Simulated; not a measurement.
# Formation energy and levels of the self-interstitial Li_i (6-fold void) in BaLiF3 (Pm-3m), part 2 of 2

Charge states of Li_i (6-fold void) in BaLiF3 (Pm-3m), set against the band edges. Model: a cell of 80 host atoms with 1 Li put in.

Place-levels on PBEsol runs: charge-transition levels and formation energies with image-charge correction and potential alignment at the atomic sites.

So far. Step 3 (Levels against the band edges, PBEsol): Under PBEsol the gap is 6.62 eV, (+1/0) 6.65 (outside the gap) (with band filling), (0/−1) 6.62 (with band filling) eV.

### Step 3. Levels against the band edges, PBEsol (continued)

Levels between the charges placed, in eV above the valence top:

```csv
,gap (eV),(+1/0),(0/−1)
PBEsol,6.62,6.65,6.62
```

Corrections by state:

```
charge  moment (μB)  image terms and alignment (eV)  band filling (eV)  ε used  over the lowest of its charge, as the program ranks them, band filling apart (eV)
    +1          0.0                           0.188                  -   15.66                                                                              0.000
     0          1.0                           0.000             -0.096       -                                                                              0.000
    −1          0.0                           0.025             -0.528   15.66                                                                              0.000
    −1          2.0                           0.020                  -   15.66                                                                              0.210
```

The charged structures listed were also run neutral, and place-levels reads from each pair, by the potential or the spins, how wide the charge is by which they differ; that can be the carrier of either run.

```csv
charge,rms radius (Å),spread where it is widest against the cell (Å),wide from (Å),reading
+1,5.9,3.47,1.58,wide
−1,6.6,4.11,1.58,wide
```

The neutral runs of these pairs need not share the spin of the lowest neutral state, and very wide values only mean spread over the cell.

From the program's caveats on the states, each cut to its opening words:

- charge +1: it parts from the run at its places by a charge that spreads by about 3.5 Å along one vector (1.6 Å or more is wide), by its potential at epsilon 2.69, taken [...]
- charge +1: its alignment with the host at atomic sites is doubtful: the mean over the far sites moves by -0.0891 eV from their farther parts to their nearer, more than [...]
- charge +1: its displacements don't fall off away from the defect: farther atoms stand 0.057 Å off the host's places
- charge 0 (1 μB): a band-filling correction moves a carrier to the host's band edge, which changes its energy by -0.096 eV
- charge 0 (1 μB): its alignment with the host at atomic sites is doubtful: the mean over the far sites moves by -0.0816 eV from their farther parts to their nearer, more than [...]
- charge 0 (1 μB): its displacements don't fall off away from the defect: farther atoms stand 0.068 Å off the host's places
- charge 0 (1 μB): its moments are held at its close (magnetization.spin_locking), by a field of 0.044 eV a Bohr magneton, and its energy and levels are of the state that this [...]
- charge −1: it parts from the run at its places by a charge that spreads by about 4.1 Å along one vector (1.6 Å or more is wide), by its potential at epsilon 2.69, taken [...]
- charge −1: a band-filling correction moves a carrier to the host's band edge, which changes its energy by -0.528 eV
- charge −1: its alignment with the host at atomic sites is doubtful: the mean over the far sites moves by -0.0764 eV from their farther parts to their nearer, more than [...]
- charge −1: its displacements don't fall off away from the defect: farther atoms stand 0.078 Å off the host's places
- charge −1 (2 μB): it parts from the run at its places by a charge that spreads by about 4.4 Å along one vector (1.6 Å or more is wide), by its potential at epsilon 2.69, taken [...]
- charge −1 (2 μB): its alignment with the host at atomic sites is doubtful: the mean over the far sites moves by -0.0924 eV from their farther parts to their nearer, more than [...]
- charge −1 (2 μB): the host's ions (past the first shell or, of a walk that freed a part, those that it held) aren't shown at rest: they stand up to 0.135 Å off their sites, 0.22 [...]

Formation energies (eV), elemental references (Δμ(Li) = 0.00 eV):

```
charge  Fermi level at the valence top  at the conduction bottom
    +1                           -3.40                      3.22
     0                            3.25                      3.25
    −1                            9.87                      3.25
```

### Step 4. Effect of the sampling

The relaxations' own energies give the levels at their sampling, for comparison.

The input, levels.relax_mesh.yaml:

```yaml
host:
  run: host.relax.run
  levels_from: { run: edges.relax.run }
states: [qm1.relax.run, q0_M1.relax.run, qp1.relax.run, qm1_M2.relax.run]
chemical_potentials:
  Li:
    energy: -202.99658
    dataset: "<sha256 of the dataset>"
```

Launch:

```sh
$ dft place-levels levels.relax_mesh.yaml -- --threads 4 --pin off --max-ram 7536MiB
```

Numbers of over 12 decimals in the logs are rounded to 6 here.

What it wrote:

```text
(+1/0) 6.555 eV above the valence edge, 0.062 eV under the conduction edge
[...]
formation energy of charge +1: -3.415 eV with the Fermi level at the valence edge
formation energy of charge 0: +3.140 eV with the Fermi level at the valence edge
formation energy of charge -1: +9.801 eV with the Fermi level at the valence edge
  edges by pbesol of host.levels_from (edges.relax.run), its mesh sampled to repeats of 27.71 Å (the valence edge +0.003 eV and the conduction edge -0.189 eV from those of the host's own run), gap 6.617 eV; the host is sampled to repeats of 11.20 Å
[... the lines on each state left out ...]
```

It took 0.14 s on 4 threads of Intel Xeon 6975P-C (Granite Rapids), shared host.

Levels between neighbouring charges, in eV above the valence top:

```csv
,gap (eV),(+1/0),(0/−1)
"one point at (¼, ¼, ¼)",6.62,6.55,6.66
a 2×2×2 shifted mesh,6.62,6.65,6.62
```

Going from one point at (¼, ¼, ¼) to a 2×2×2 shifted mesh moves formation energies against the elements by up to 0.11 eV; band-filling terms, which differ between samplings, are in these energies.

### Step 5. Levels against the band edges, r2SCAN

r2SCAN on the same structure is run to see how far the result rests on the functional, though not on the errors that semilocal functionals share; the sampling changes too, to one point at (¼, ¼, ¼), so differences hold both changes.

The input, qm1.r2scan/input.yaml:

```yaml
crystal:
  checkpoint: "../qm1.relax.run"
  host: checkpoint
total_charge: -1
basis:
  ecutwfc: 500
  xc_grid: 2
hamiltonian:
  xc: r2scan
kpoints:
  mp_grid: { grid: [1, 1, 1], shift: [0.25, 0.25, 0.25] }
scf:
  occupations: { method: fermi_dirac, width: 0.01 }
  max_iter: 100
output:
  forces: true
  eigenvalues: true
  charged_corrections:
    epsilon: 2.69
    static_epsilon: 15.66
    defect_position: [0.625, 0.375, 0.625]
  eigenstates: { localisation: true }
  populations: true
  band_densities: [{ bands: [v1, v1] }, { bands: [c1, c1] }]
  write_density: true
  write_potential: true
  volumetric_format: npy
  elf: true
checkpoint:
  write: "../qm1.r2scan.run"
  compress: false
  write_wavefunctions: false
  write_every: 100000
```

The job ended after 23 s (4 threads; peak memory 3 GiB).

The input, levels.r2scan.yaml:

```yaml
host:
  run: host.r2scan.run
  levels_from: { run: edges.r2scan.run }
states: [qm1.r2scan.run, q0_M1.r2scan.run, qp1.r2scan.run, qm1_M2.r2scan.run]
geometry_from:
  qm1.r2scan.run: qm1.relax.run
  q0_M1.r2scan.run: q0_M1.relax.run
  qp1.r2scan.run: qp1.relax.run
  qm1_M2.r2scan.run: qm1_M2.relax.run
chemical_potentials:
  Li:
    energy: -205.1324
    dataset: "<sha256 of the dataset>"
```

Launch:

```sh
$ dft place-levels levels.r2scan.yaml -- --threads 4 --pin off --max-ram 7536MiB
```

What it wrote:

```text
(+1/0) 7.365 eV above the valence edge, 0.065 eV under the conduction edge
[...]
formation energy of charge +1: -3.726 eV with the Fermi level at the valence edge
formation energy of charge 0: +3.639 eV with the Fermi level at the valence edge
formation energy of charge -1: +11.136 eV with the Fermi level at the valence edge
  edges by r2scan of host.levels_from (edges.r2scan.run), its mesh sampled to repeats of 27.71 Å (the valence edge +0.005 eV and the conduction edge -0.188 eV from those of the host's own run), gap 7.430 eV; the host is sampled to repeats of 11.20 Å
[... the lines on each state left out ...]
```

Wall time 0.22 s (4 threads).

Under r2SCAN the gap is 7.43 eV, (+1/0) 7.37, (0/−1) 7.50 (outside the gap) (with band filling) eV.

### Step 6. The ladder

Levels between neighbouring charges, in eV above each run's own valence top:

```
                                        gap (eV)  (+1/0)  (0/−1)  CPU time a state at this stage (restarts are quicker than cold starts)
            PBEsol, 2×2×2 shifted mesh      6.62    6.65    6.62                                                                 6.1 min
r2SCAN on PBEsol structures, (¼, ¼, ¼)      7.43    7.37    7.50                                                                 3.1 min
```

### Step 7. What came out

```json
{"gap of the host": "6.62 eV (PBEsol)", "level (plus 1/0)": "6.65 eV above the valence top, past the conduction bottom, not a change between lowest states (6.75 eV above the valence top without the band-filling term)", "level (0/minus 1)": "6.62 eV above the valence top, at the conduction bottom, not a change between lowest states (7.05 eV above the valence top without the band-filling term)", "lowest of the charges placed, just above the valence top (0.02 eV)": "+1", "lowest of the charges placed, just below the conduction bottom (0.02 eV)": "+1", "lowest formation energy at mid-gap of the charges run, elemental references": "-0.09 eV"}
```

Of the charges placed (−1, 0 and +1), +1 is the lowest from 0.02 eV above the valence top to 0.02 eV below the conduction bottom, a gap of 6.62 eV. Charges above +1 were not placed, so these runs say nothing of levels that involve them. States placed: +1 at 0 μB; 0 at 1 μB; −1 at 0 μB and 2 μB. Other spin states or structures, where not listed, weren't placed. The program finds carriers beyond a band edge of the host and adds a band-filling term at charge −1 (-0.53 eV) and 0 (-0.10 eV); steps to such a charge show no bound level, and a defect level inside a band would be read the same way. Going from one point at (¼, ¼, ¼) to a 2×2×2 shifted mesh moves formation energies against the elements by up to 0.11 eV; band-filling terms, which differ between samplings, are in these energies. The program doubts the alignment of potentials for at least one state, a sign that the cell is small. What this leaves open: PBEsol makes the gap too small and tends to spread out bound carriers; where a gas molecule sets a chemical potential or the host's formation energy, its binding is uncorrected; spin–orbit coupling, which can matter with heavy atoms, is left out; force components of up to 0.11 eV/Å remain in a run at the final settings.

[Logs are printed without paths, hosts, clocks, repeated set-up lines and the standing remarks that a program may print on its own settings, such as how far it seeks lower states.]

[Hosts, paths, dates, database ids (printed as entryN), source tags and the programs' standing remarks are cut or masked in the printed files.]

[Where a table of states has a column of steps, it counts the stored structures, which are thinned; the runs took as many ionic steps or more.]

[A defect's name tells the site on which it was built; relaxed atoms can leave that site.]

[For some hosts the program warned that the k-mesh of the response run may be too coarse for force constants and the static dielectric constant; such warnings are not shown here.]
